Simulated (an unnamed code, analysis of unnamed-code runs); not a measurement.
# Na_W (−2) in a 56-atom cell of Na2WO4 (Fd-3m)

How does the lattice of Na2WO4 (Fd-3m) respond to Na_W at charge −2, and which states lie at the filling edge? The model is a cell of 56 host atoms with 1 W taken out and 1 Na put in.

Main program and level: unnamed code; plane-wave PAW DFT, PBEsol; relaxation and single points of a defect supercell at fixed charge in a uniform background.

In doubt: warnings of the run leave room for a lower electronic state, so energies may not be the lowest and differences between runs may mislead.

## Step 1: The structure

The cell holds 56 atoms: 17 Na, 7 W and 32 O. Its edges and angles: a = 9.109 Å, b = 9.109 Å, c = 9.109 Å, α = 90.0°, β = 90.0°, γ = 90.0°. It derives from Na2WO4 (space group Fd-3m). Nearest the centre at fractional (0.500, 0.500, 0.500): Na24 at 0.00 Å, O53 at 1.79 Å, O47 at 1.79 Å, O52 at 1.79 Å, O42 at 1.79 Å, O32 at 3.75 Å, O25 at 3.75 Å, O26 at 3.75 Å. The cell carries charge −2.

The host's dielectric constants go in as inputs: 2.86 for the electrons alone, 6.10 with the ions, from a response run on this crystal (DFPT, PBEsol) at that run's own cell.

The cell's shortest repeat is 9.1 Å.

The run is spin-polarised, with the moment locked to 1 μB.

## Step 2: Relaxation, PBEsol

Each atom starts 0.05 Å or so off its site in a random direction: a symmetric start keeps its symmetry, and would miss off-centre moves and Jahn–Teller distortions. Forces are taken at the zone centre alone. The cell holds 2 electrons more than the neutral one, with a uniform background that keeps it neutral on the whole. The electron count is odd, so at least one spin is unpaired; this run locks the moment at 1 μB.

qm2_M1.relax_smeared/input.yaml reads:

```yaml
crystal:
  lattice:
    - [9.10882359, 0.0, 0.0]
    - [0.0, 9.10882359, 0.0]
    - [0.0, 0.0, 9.10882359]
  atoms:
    - { symbol: Na, position: [0.125, 0.375, 0.375] }
    - { symbol: Na, position: [0.125, 0.875, 0.875] }
    - { symbol: Na, position: [0.625, 0.375, 0.875] }
    - { symbol: Na, position: [0.625, 0.875, 0.375] }
    - { symbol: Na, position: [0.375, 0.125, 0.375] }
    - { symbol: Na, position: [0.375, 0.625, 0.875] }
    - { symbol: Na, position: [0.875, 0.125, 0.875] }
    - { symbol: Na, position: [0.875, 0.625, 0.375] }
    - { symbol: Na, position: [0.375, 0.375, 0.125] }
    - { symbol: Na, position: [0.375, 0.875, 0.625] }
    - { symbol: Na, position: [0.875, 0.375, 0.625] }
    - { symbol: Na, position: [0.875, 0.875, 0.125] }
    - { symbol: Na, position: [0.125, 0.125, 0.125] }
    - { symbol: Na, position: [0.125, 0.625, 0.625] }
    - { symbol: Na, position: [0.625, 0.125, 0.625] }
    - { symbol: Na, position: [0.625, 0.625, 0.125] }
    - { symbol: W, position: [0.25, 0.25, 0.75] }
    - { symbol: W, position: [0.25, 0.75, 0.25] }
    - { symbol: W, position: [0.75, 0.25, 0.25] }
    - { symbol: W, position: [0.75, 0.75, 0.75] }
    - { symbol: W, position: [0.0, 0.0, 0.5] }
    - { symbol: W, position: [0.0, 0.5, 0.0] }
    - { symbol: W, position: [0.5, 0.0, 0.0] }
    - { symbol: Na, position: [0.5, 0.5, 0.5] }
    - { symbol: O, position: [0.36327612, 0.13672388, 0.63672388] }
    - { symbol: O, position: [0.36327612, 0.63672388, 0.13672388] }
    - { symbol: O, position: [0.86327612, 0.13672388, 0.13672388] }
    - { symbol: O, position: [0.86327612, 0.63672388, 0.63672388] }
    - { symbol: O, position: [0.13672388, 0.36327612, 0.63672388] }
    - { symbol: O, position: [0.13672388, 0.86327612, 0.13672388] }
    - { symbol: O, position: [0.63672388, 0.36327612, 0.13672388] }
    - { symbol: O, position: [0.63672388, 0.86327612, 0.63672388] }
    - { symbol: O, position: [0.13672388, 0.13672388, 0.86327612] }
    - { symbol: O, position: [0.13672388, 0.63672388, 0.36327612] }
    - { symbol: O, position: [0.63672388, 0.13672388, 0.36327612] }
    - { symbol: O, position: [0.63672388, 0.63672388, 0.86327612] }
    - { symbol: O, position: [0.36327612, 0.36327612, 0.86327612] }
    - { symbol: O, position: [0.36327612, 0.86327612, 0.36327612] }
    - { symbol: O, position: [0.86327612, 0.36327612, 0.36327612] }
    - { symbol: O, position: [0.86327612, 0.86327612, 0.86327612] }
    - { symbol: O, position: [0.38672388, 0.11327612, 0.11327612] }
    - { symbol: O, position: [0.38672388, 0.61327612, 0.61327612] }
    - { symbol: O, position: [0.88672388, 0.11327612, 0.61327612] }
    - { symbol: O, position: [0.88672388, 0.61327612, 0.11327612] }
    - { symbol: O, position: [0.11327612, 0.38672388, 0.11327612] }
    - { symbol: O, position: [0.11327612, 0.88672388, 0.61327612] }
    - { symbol: O, position: [0.61327612, 0.38672388, 0.61327612] }
    - { symbol: O, position: [0.61327612, 0.88672388, 0.11327612] }
    - { symbol: O, position: [0.11327612, 0.11327612, 0.38672388] }
    - { symbol: O, position: [0.11327612, 0.61327612, 0.88672388] }
    - { symbol: O, position: [0.61327612, 0.11327612, 0.88672388] }
    - { symbol: O, position: [0.61327612, 0.61327612, 0.38672388] }
    - { symbol: O, position: [0.38672388, 0.38672388, 0.38672388] }
    - { symbol: O, position: [0.38672388, 0.88672388, 0.88672388] }
    - { symbol: O, position: [0.88672388, 0.38672388, 0.88672388] }
    - { symbol: O, position: [0.88672388, 0.88672388, 0.38672388] }
  host:
    repeats: [1, 1, 1]
    atoms:
      - { symbol: Na, position: [0.125, 0.375, 0.375] }
      - { symbol: Na, position: [0.125, 0.875, 0.875] }
      # ... 54 more atoms of the perfect host
total_charge: -2
basis:
  ecutwfc: 420
  xc_grid: 2
hamiltonian:
  xc: pbesol
  pseudopotentials: { kind: paw, paw: { folder: soft_1 }, xc_functional: pbe }
kpoints:
  mp_grid: { grid: [1, 1, 1] }
magnetization:
  spin_polarized: true
  initial_magnetization: 1
  spin_locking: { lock_magnetization: hard }
scf:
  occupations: { method: fermi_dirac, width: 0.01 }
  max_iter: 80
output:
  forces: true
  charged_corrections:
    epsilon: 2.86
    static_epsilon: 6.1
    defect_position: [0.5, 0.5, 0.5]
relax:
  f_tol: 0.01
  max_steps: 80
  random_displacement: { amplitude: 0.05, seed: 8249 }
checkpoint:
  write: "../qm2_M1.relax_smeared.run"
  compress: false
  write_wavefunctions: true
  write_every: 100000
```

Run with:

```sh
dft run input.yaml --threads 4 --pin off --max-ram 11304MiB --backend cpu --events-out ev --progress --plain --runs-dir out
```

Numbers of over 12 decimals in the logs are rounded to 6 here.

What it wrote:

```text
[... repeated set-up lines and file paths are left out, and long positions are rounded to six places ...]
Engine: dft, aarch64-unknown-linux-gnu
Pseudopotentials: kind: paw
Pseudopotential: Na, paw, valence charge 9, recommended cutoff 420 eV (normal), soft_1/Na.paw
Pseudopotential: W, paw, valence charge 14, recommended cutoff 420 eV (normal), soft_1/W.paw
Pseudopotential: O, paw, valence charge 6, recommended cutoff 420 eV (normal), soft_1/O.paw
Functional definition: PBEsol
  exchange = pbesol_x
  correlation = pbesol_c
Crystal: 56 atoms, lattice volume = 755.765 Å³
Basis set: ecut = 420 eV, 14771 PW (Γ), exchange–correlation on 128×128×128 points (8 copies of the dense FFT grid, shifted against one another)
Bands: 279, of which v1, the nominal top of the filled ones, is band 223 counted from 1 (222 counted from 0)
Symmetry: 1 space group operations
k-points: 1
Non-local potential: Na, projectors of the file, l = 0: 3, l = 1: 2, l = 2: 1
Non-local potential: W, projectors of the file, l = 0: 3, l = 1: 2, l = 2: 2, l = 3: 1
Non-local potential: O, projectors of the file, l = 0: 2, l = 1: 2, l = 2: 1
PAW form: soft (Blöchl's): semilocal exchange-correlation on the pseudo side does not see the compensation charge
PAW frozen core: Na, regenerated for the run's functional, and the local potential with it (the file was generated under x = pbe(κ = 0.804, μ = 0.219515), c = pbe(β = 0.066725))
PAW frozen core: W, regenerated for the run's functional, and the local potential with it (the file was generated under x = pbe(κ = 0.804, μ = 0.219515), c = pbe(β = 0.066725))
PAW frozen core: O, regenerated for the run's functional, and the local potential with it (the file was generated under x = pbe(κ = 0.804, μ = 0.219515), c = pbe(β = 0.066725))
PAW one-centre angular grid: Na, 110 points (default); XC on 64 Gauss nodes
PAW one-centre angular grid: W, 590 points (default); XC on 64 Gauss nodes
PAW one-centre angular grid: O, 110 points (default); XC on 64 Gauss nodes
Initial density: superposition of atomic densities (chi_scale 0.1, normalization cell, long waves kept (reshape's long-wave potential 0.33 eV rms))
Starting moments: Σ|m| = 1 μB on 56 of 56 sites
Initial wavefunctions: pseudopotential atomic-orbital guess
Functional: x = pbesol(κ = 0.804, μ = 0.123457), c = pbesol(β = 0.046)
SCF iter   1: F=—  HF=-114825.762164 eV  |F-HF|=—  |Δ(HF+E_count)|=         —  Δρ=4.67e-2 (↑4.67e-2 ↓4.67e-2)  dr2=1.36e2  dr2_m=7.59e-2  M=1.000 μB ∫|m|=1.447 μB  β_m=0.30  ethr=3.10e-3  ⟨swp⟩=6.0  Hψ=1982  notcnv=0
preconditioner: auto → Resta (q_TF=auto, 2.498 Å⁻¹)  ε∞=4.3  [insulator: Δε(μ)=0.024 eV  Ē_g=11.842 eV  σ=0.010 eV  W_gap=0.53  n_scr=202 (ndim 8)  ℏωp=21.5 eV  f_vac=0.000  D(μ)=77.43/eV (n_scr^D=1020)  ε∞_Penn≈4.3]
spin=Collinear: Resta preconditioning applied to the charge; magnetization (m = ρ↑ − ρ↓) channel mixes plain (no charge-response kernel on spin).
SCF iter   2: F=—  HF=-114828.166022 eV  |F-HF|=—  |Δ(HF+E_count)|=    2.40e0  Δρ=3.06e-2 (↑3.01e-2 ↓3.06e-2)  dr2=5.29e1  dr2_m=4.64e-1  M=1.000 μB ∫|m|=2.037 μB  β_m=0.52  ethr=3.10e-3  ⟨swp⟩=3.0  Hψ=1080  notcnv=0  defer=92
SCF iter   3: F=—  HF=-114847.780251 eV  |F-HF|=—  |Δ(HF+E_count)|=    1.96e1  Δρ=1.13e-2 (↑1.13e-2 ↓1.09e-2)  dr2=6.42e0  dr2_m=1.11e-1  M=1.000 μB ∫|m|=2.278 μB  β_m=0.59  ethr=3.10e-3  ⟨swp⟩=3.0  Hψ=1070  notcnv=0  defer=97
SCF iter   4: F=—  HF=-114847.898452 eV  |F-HF|=—  |Δ(HF+E_count)|=   1.18e-1  Δρ=4.84e-3 (↑4.73e-3 ↓4.84e-3)  dr2=9.54e-1  dr2_m=1.24e-2  M=1.000 μB ∫|m|=2.328 μB  β_m=0.73  ethr=1.44e-3  ⟨swp⟩=5.0  Hψ=861  notcnv=0  defer=97
SCF iter   5: F=—  HF=-114847.988817 eV  |F-HF|=—  |Δ(HF+E_count)|=   9.04e-2  Δρ=2.00e-3 (↑1.83e-3 ↓2.00e-3)  dr2=1.37e-1  dr2_m=5.01e-3  M=1.000 μB ∫|m|=2.307 μB  β_m=0.86  ethr=2.14e-4  ⟨swp⟩=3.5  Hψ=846  notcnv=0  defer=97
SCF iter   6: F=—  HF=-114848.018840 eV  |F-HF|=—  |Δ(HF+E_count)|=         —  Δρ=2.66e-3 (↑2.66e-3 ↓2.65e-3)  dr2=3.18e-2  dr2_m=3.48e-2  M=1.000 μB ∫|m|=2.308 μB  β_m=0.86  ethr=3.07e-5  ⟨swp⟩=5.0  Hψ=792  notcnv=0  defer=97
SCF iter   7: F=—  HF=-114848.187742 eV  |F-HF|=—  |Δ(HF+E_count)|=         —  Δρ=1.07e-2 (↑1.07e-2 ↓8.63e-3)  dr2=2.81e-1  dr2_m=4.70e-1  M=1.000 μB ∫|m|=2.608 μB  β_m=1.00  ethr=7.15e-6  ⟨swp⟩=2.0  Hψ=895  notcnv=0  defer=97  κ⁻¹=7.5e-4(r=4)
SCF iter   8: F=—  HF=-114848.099373 eV  |F-HF|=—  |Δ(HF+E_count)|=   8.84e-2  Δρ=2.75e-3 (↑2.47e-3 ↓2.75e-3)  dr2=4.05e-2  dr2_m=3.44e-2  M=1.000 μB ∫|m|=2.719 μB  β_m=0.86  ethr=1.12e-5  ⟨swp⟩=5.0  Hψ=1103  notcnv=0  defer=97
SCF iter   9: F=—  HF=-114848.104239 eV  |F-HF|=—  |Δ(HF+E_count)|=   4.87e-3  Δρ=1.65e-3 (↑1.65e-3 ↓1.37e-3)  dr2=1.46e-2  dr2_m=1.06e-2  M=1.000 μB ∫|m|=2.760 μB  β_m=0.93  ethr=9.09e-6  ⟨swp⟩=4.0  Hψ=918  notcnv=0  defer=97
SCF iter  10: F=—  HF=-114848.108166 eV  |F-HF|=—  |Δ(HF+E_count)|=   3.93e-3  Δρ=1.19e-3 (↑9.85e-4 ↓1.19e-3)  dr2=9.58e-3  dr2_m=3.98e-3  M=1.000 μB ∫|m|=2.800 μB  β_m=0.97  ethr=3.28e-6  ⟨swp⟩=5.0  Hψ=1005  notcnv=0  defer=97
SCF iter  11: F=—  HF=-114848.110783 eV  |F-HF|=—  |Δ(HF+E_count)|=   2.62e-3  Δρ=9.60e-4 (↑7.98e-4 ↓9.60e-4)  dr2=6.26e-3  dr2_m=2.71e-3  M=1.000 μB ∫|m|=2.825 μB  β_m=0.89  ethr=2.15e-6  ⟨swp⟩=4.0  Hψ=880  notcnv=0  defer=97
SCF iter  12: F=—  HF=-114848.114850 eV  |F-HF|=—  |Δ(HF+E_count)|=   4.07e-3  Δρ=8.23e-4 (↑5.53e-4 ↓8.23e-4)  dr2=2.88e-3  dr2_m=1.95e-3  M=1.000 μB ∫|m|=2.846 μB  β_m=0.99  ethr=1.41e-6  ⟨swp⟩=4.5  Hψ=1127  notcnv=0  defer=97
SCF iter  13: F=—  HF=-114848.117451 eV  |F-HF|=—  |Δ(HF+E_count)|=   2.60e-3  Δρ=7.35e-4 (↑3.99e-4 ↓7.35e-4)  dr2=2.06e-3  dr2_m=1.39e-3  M=1.000 μB ∫|m|=2.863 μB  β_m=1.00  ethr=6.48e-7  ⟨swp⟩=4.5  Hψ=1086  notcnv=0  defer=97
SCF iter  14: F=—  HF=-114848.119639 eV  |F-HF|=—  |Δ(HF+E_count)|=   2.19e-3  Δρ=6.68e-4 (↑3.15e-4 ↓6.68e-4)  dr2=1.54e-3  dr2_m=1.08e-3  M=1.000 μB ∫|m|=2.872 μB  β_m=1.00  ethr=4.63e-7  ⟨swp⟩=3.0  Hψ=984  notcnv=0  defer=97
SCF iter  15: F=—  HF=-114848.121425 eV  |F-HF|=—  |Δ(HF+E_count)|=   1.79e-3  Δρ=6.50e-4 (↑2.98e-4 ↓6.50e-4)  dr2=1.48e-3  dr2_m=1.08e-3  M=1.000 μB ∫|m|=2.882 μB  β_m=1.00  ethr=3.46e-7  ⟨swp⟩=3.0  Hψ=1072  notcnv=0  defer=97
SCF iter  16: F=—  HF=-114848.122155 eV  |F-HF|=—  |Δ(HF+E_count)|=         —  Δρ=5.61e-4 (↑2.36e-4 ↓5.61e-4)  dr2=1.01e-3  dr2_m=7.57e-4  M=1.000 μB ∫|m|=2.885 μB  β_m=1.00  ethr=3.34e-7  ⟨swp⟩=2.0  Hψ=863  notcnv=0  defer=97
Mixer restart at iter 16: flushing history
[...]
SCF iter   1: F=—  HF=-114853.258392 eV  |F-HF|=—  |Δ(HF+E_count)|=         —  Δρ=8.69e-4 (↑7.85e-4 ↓8.69e-4)  dr2=5.95e-3  dr2_m=1.56e-3  M=1.000 μB ∫|m|=2.976 μB  β_m=0.65  ethr=1.41e-5  ⟨swp⟩=5.5  Hψ=1260  notcnv=0  defer=92
SCF iter   2: F=—  HF=-114853.260125 eV  |F-HF|=—  |Δ(HF+E_count)|=   1.73e-3  Δρ=3.43e-4 (↑3.43e-4 ↓3.32e-4)  dr2=1.15e-3  dr2_m=2.43e-4  M=1.000 μB ∫|m|=2.978 μB  β_m=0.62  ethr=1.34e-6  ⟨swp⟩=2.0  Hψ=901  notcnv=0  defer=92
SCF iter   3: F=—  HF=-114853.260274 eV  |F-HF|=—  |Δ(HF+E_count)|=   1.49e-4  Δρ=1.11e-4 (↑1.11e-4 ↓1.06e-4)  dr2=1.45e-4  dr2_m=2.61e-5  M=1.000 μB ∫|m|=2.978 μB  β_m=0.63  ethr=2.59e-7  ⟨swp⟩=2.0  Hψ=820  notcnv=0  defer=92
SCF iter   4: F=—  HF=-114853.260272 eV  |F-HF|=—  |Δ(HF+E_count)|=   1.52e-6  Δρ=4.28e-5 (↑3.65e-5 ↓4.28e-5)  dr2=1.88e-5  dr2_m=5.95e-6  M=1.000 μB ∫|m|=2.978 μB  β_m=0.81  ethr=3.26e-8  ⟨swp⟩=2.0  Hψ=907  notcnv=0  defer=92
SCF iter   5: F=—  HF=-114853.260274 eV  |F-HF|=—  |Δ(HF+E_count)|=   1.64e-6  Δρ=1.52e-5 (↑1.31e-5 ↓1.52e-5)  dr2=3.35e-6  dr2_m=6.26e-7  M=1.000 μB ∫|m|=2.977 μB  β_m=0.91  ethr=4.22e-9  ⟨swp⟩=2.0  Hψ=817  notcnv=0  defer=92
SCF iter   6: F=—  HF=-114853.260274 eV  |F-HF|=—  |Δ(HF+E_count)|=   5.62e-7  Δρ=1.28e-5 (↑9.52e-6 ↓1.28e-5)  dr2=1.66e-6  dr2_m=3.22e-7  M=1.000 μB ∫|m|=2.977 μB  β_m=0.91  ethr=7.53e-10  ⟨swp⟩=2.0  Hψ=755  notcnv=0  defer=92
SCF iter   7: F=—  HF=-114853.260275 eV  |F-HF|=—  |Δ(HF+E_count)|=   4.84e-7  Δρ=7.71e-6 (↑5.16e-6 ↓7.71e-6)  dr2=3.10e-7  dr2_m=1.70e-7  M=1.000 μB ∫|m|=2.977 μB  β_m=0.96  ethr=3.72e-10  ⟨swp⟩=2.0  Hψ=755  notcnv=0  defer=92
SCF iter   8: F=—  HF=-114853.260275 eV  |F-HF|=—  |Δ(HF+E_count)|=   1.11e-7  Δρ=4.53e-6 (↑2.16e-6 ↓4.53e-6)  dr2=8.24e-8  dr2_m=4.85e-8  M=1.000 μB ∫|m|=2.977 μB  β_m=0.98  ethr=6.96e-11  ⟨swp⟩=2.0  Hψ=817  notcnv=0  defer=92
SCF iter   9: F=—  HF=-114853.260275 eV  |F-HF|=—  |Δ(HF+E_count)|=   4.24e-8  Δρ=2.51e-6 (↑2.51e-6 ↓2.01e-6)  dr2=5.70e-8  dr2_m=2.01e-8  M=1.000 μB ∫|m|=2.977 μB  β_m=0.99  ethr=1.85e-11  ⟨swp⟩=2.5  Hψ=878  notcnv=0  defer=92
SCF iter  10: F=—  HF=-114853.260275 eV  |F-HF|=—  |Δ(HF+E_count)|=   2.51e-8  Δρ=4.10e-6 (↑1.59e-6 ↓4.10e-6)  dr2=3.09e-7  dr2_m=2.53e-8  M=1.000 μB ∫|m|=2.977 μB  β_m=0.97  ethr=1.28e-11  ⟨swp⟩=2.0  Hψ=842  notcnv=0  defer=92
SCF iter  11: F=—  HF=-114853.260275 eV  |F-HF|=—  |Δ(HF+E_count)|=   4.71e-9  Δρ=2.60e-6 (↑2.60e-6 ↓2.16e-6)  dr2=2.06e-7  dr2_m=1.37e-8  M=1.000 μB ∫|m|=2.977 μB  β_m=0.98  ethr=1.28e-11  ⟨swp⟩=2.0  Hψ=755  notcnv=0  defer=92
SCF iter  12: F=-114853.260275 eV  HF=-114853.260275 eV  |F-HF|=5.51e-8  |Δ(HF+E_count)|=   4.05e-9  Δρ=2.02e-6 (↑3.79e-7 ↓2.02e-6)  dr2=6.41e-8  dr2_m=6.48e-9  M=1.000 μB ∫|m|=2.977 μB  ethr=1.28e-11  ⟨swp⟩=1.0  Hψ=1230  notcnv=0
SCF 9 converged in 12 iterations: F = -114853.260275 eV  dr2 = 6.41e-8
relax step   9: F+E_penalty+E_count = -114853.26027493 eV  Δ(F+E_penalty+E_count) = -1.245e-3 eV  max|allowed force component| = 9.775e-3 eV/Å  Δτ_max = 0.0120 Å  (12 SCF iters, accepted)
NSCF: frozen V_eff on 1 k-points
the band table was solved once a step of the walk had ended and its energy, with any forces and stress, was formed, with the checks that follow a solve (2058 applications of the Hamiltonian). They found nothing against the state; [...]
SCF converged after 12 iterations
Stability checked in part: among states of this total moment the steps that led to this state did not find it unstable. No probe was made; neither looks for a lower state of another moment (fixed_total_moment; see scf.lower_state_search)
Magnetization: 1.0000 μB (223.0000 up, 222.0000 down)
Absolute magnetization: 2.9902 μB (∫|ρ↑−ρ↓|, with the PAW one-centre terms)
Spin contamination: 1.0126 ħ² per cell (⟨S²⟩ above its minimum at these occupations)
Per-site moments (μB) at R_I (Å): [(0.00109853, 0.890668), (1.7253091234768947e-7, 0.973441), (-0.00160525, 0.896778), [... 53 left out ...]
Free energy (F): -114853.260275 eV
Harris-Foulkes:  -114853.260275 eV  (|F-HF|=5.51e-8)
Internal energy: -114853.260275 eV  (E = F + TS)
E sigma→0 (E₀):  -114853.260275 eV
Entropy (-TS):   -0.000000 eV (-0.000 meV/atom)
Fermi energy:    5.938150 (↑ 5.789458, ↓ 6.022395) eV
--- Per-component energies (eV) ---
  E_band       = -5846.318917
  E_kinetic    = 10245.328125
  E_local      = -42727.595237  (includes V_loc(G=0)·N_el)
  E_nonlocal   = 6284.240073
  E_hartree    = 14928.266396
  E_xc         = -4742.199896
  E_vxc        = -5317.506073  (∫ρ·V_xc dr)
  E_paw        = -68995.700763  (= ΣΔE_a)
  E_vpaw       = -4187.344301  (= ΣTr[D̂ρ^β])
  E_aug_tail   = 0.026450  (compensation charges beyond the density's cutoff)
  E_ewald      = -29849.237435
  E_core_change = 3.612012  (= ΣΔE_core)
  E_smearing   = -0.000000  (= −TS)
  E_closure    = -0.000000  (closes the sum)
  E_deformation_potential = -27.598145  (in the stress; not in F)
  Σ components = -114853.260275   (vs F -114853.260275, Δ=0.00e0)
--- Forces (eV/Å), atoms counted from 1 ---
  atom   1  Na    -0.00007079     0.00078748    -0.00055302
  atom   2  Na    -0.00187710     0.00128156    -0.00020040
  [... 21 atoms left out ...]
  atom  24  Na    -0.00021354    -0.00106517    -0.00517917
  atom  25  O     -0.00452825    -0.00134921     0.00292579
  atom  26  O     -0.00315233     0.00125489    -0.00705243
  [... 5 atoms left out ...]
  atom  32  O     -0.00220603    -0.00363252    -0.00217839
  [... 1 atom left out ...]
  atom  34  O      0.00045476    -0.00246421     0.00044211
  atom  35  O     -0.00095300     0.00147804     0.00285247
  [... 6 atoms left out ...]
  atom  42  O     -0.00223614     0.00137870     0.00500392
  [... 4 atoms left out ...]
  atom  47  O     -0.00381060     0.00370292    -0.00003056
  [... 4 atoms left out ...]
  atom  52  O     -0.00029429     0.00058337     0.00116443
  atom  53  O      0.00043928    -0.00213437    -0.00014762
  [... 3 atoms left out ...]
  max |Σ_I F_I| component: 3.44e-5 eV/Å
--- Charged-cell corrections in eV (Makov–Payne, q = -2.000 e, ε = 6.100) ---
  F (periodic)     = -114853.260275  (uncorrected; the corrections below are reported, never added to it)
  E_corr1          = +1.470600  (monopole, q²α_M/2εL)
  F Makov-Payne    = -114851.789675  (F + E_corr1; no measured alignment; for a localised charge, not one spread in a band: unchecked)
  no potential alignment in this run, which stands beside a crystal: run the host's input off dft write-host-input, and read the two finished runs by dft place-levels (neither reads a slab, a wire or a sheet, whose cell leaves a vacuum)
--- Band table (eV) ---
  k-point 0 ↑: bands = ["-69.2952", "-69.2487", "-69.2486", "-69.2334", [... 271 left out ...] "14.0094", "14.0356", "14.0685", "14.1853"]
  k-point 0 ↓: bands = ["-69.2952", "-69.2487", "-69.2486", "-69.2339", [... 271 left out ...] "14.0260", "14.0443", "14.0728", "14.2024"]
--- Relaxed structure (9 steps of the walk, 8 accepted, 0 SCFs on fresh bases) ---
  F+E_penalty+E_count = -114853.26027493 eV   max|allowed force component| = 9.775e-3 eV/Å
  atoms:
    - { symbol: Na, position: [0.120897, 0.374556, 0.374993] }
    - { symbol: Na, position: [0.126432, 0.872788, 0.874112] }
    [... 21 atoms left out ...]
    - { symbol: Na, position: [0.513789, 0.485530, 0.485972] }
    - { symbol: O, position: [0.358168, 0.127496, 0.642375] }
    - { symbol: O, position: [0.357453, 0.641813, 0.128270] }
    [... 5 atoms left out ...]
    - { symbol: O, position: [0.640613, 0.866784, 0.640299] }
    [... 1 atom left out ...]
    - { symbol: O, position: [0.131376, 0.639482, 0.359023] }
    - { symbol: O, position: [0.636677, 0.135033, 0.364031] }
    [... 6 atoms left out ...]
    - { symbol: O, position: [0.375499, 0.623855, 0.624601] }
    [... 4 atoms left out ...]
    - { symbol: O, position: [0.641751, 0.357508, 0.642388] }
    [... 4 atoms left out ...]
    - { symbol: O, position: [0.640491, 0.642234, 0.359965] }
    - { symbol: O, position: [0.356948, 0.358861, 0.360049] }
    [... 3 atoms left out ...]
```

Elapsed: 4.9 min, on 4 threads of Arm Neoverse V1, shared host; peak memory 1.6 GiB.

(Part 1 of 2 ends here.)

[Logs are printed without paths, hosts, clocks, repeated set-up lines and the standing remarks that a program may print on its own settings, such as how far it seeks lower states.]

[Hosts, paths, dates, database ids (printed as entryN), source tags and the programs' standing remarks are cut or masked in the printed files.]

[A defect's name tells the site on which it was built; relaxed atoms can leave that site.]

[For some hosts the program warned that the k-mesh of the response run may be too coarse for force constants and the static dielectric constant; such warnings are not shown here.]
